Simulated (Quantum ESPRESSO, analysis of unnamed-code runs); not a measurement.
Entries from a set of simulations; values are calculated unless marked as measured.

### Vibrations at H_i in TaAlO4 (C2/m) from displaced atoms (Quantum ESPRESSO)

The cell holds 49 atoms: 8 Ta, 8 Al, 32 O and 1 H. Cell: a = 7.401 Å, b = 11.764 Å, c = 12.584 Å, α = 35.2°, β = 95.8°, γ = 78.5°. It derives from TaAlO4. Nearest the centre at fractional (0.326, 0.888, 0.174): O17 at 0.88 Å, H49 at 1.52 Å, Ta2 at 1.99 Å, Ta3 at 1.99 Å, O30 at 2.36 Å, O31 at 2.36 Å, O38 at 2.66 Å, O39 at 2.66 Å. The cell carries charge +1.

* method: Quantum ESPRESSO plane-wave DFT, LDA-PW92, JTH 2.0 LDA potentials; relaxation of all atoms of a defect supercell at fixed charge in a uniform background (and 2 further levels or steps)
* program: Quantum ESPRESSO 7.5 and analysis of the unnamed code runs 0.2.0
* settings of one run: cutoff 544.228 eV, 168 bands, valence Al: 3.0, O: 6.0, H: 1.0, Ta: 13.0 e, potential kinds Al: paw, O: paw, H: paw, Ta: paw
* cost: 25 runs, 23 min in all on 4 MPI ranks of Arm Neoverse V1, shared host (the runs of this entry)
* notes: The cell carries charge +1 in a uniform background. The program’s warnings: negative rho. Limits: harmonic modes at zero temperature, one cell at the zone centre, and LDA-PW92’s own bond lengths, which move frequencies by a few per cent; hydrogen in a bridge or a short hydrogen bond is strongly anharmonic, and modes on the outer displaced atoms depend on the cut.
* atoms displaced: 4
* highest modes: 3091, 916, 850, 786 cm⁻¹
* highest mode lies on: H49, share 0.95

The highest mode lies at 3091 cm⁻¹, with a share of 0.95 on H49. In the relaxed cell the nearest neighbours of H49 are O17 at 1.01 Å, O27 at 1.97 Å and O26 at 1.97 Å.

[Hosts, paths, dates, database ids (printed as entryN), source tags and the programs' standing remarks are cut or masked in the printed files.]
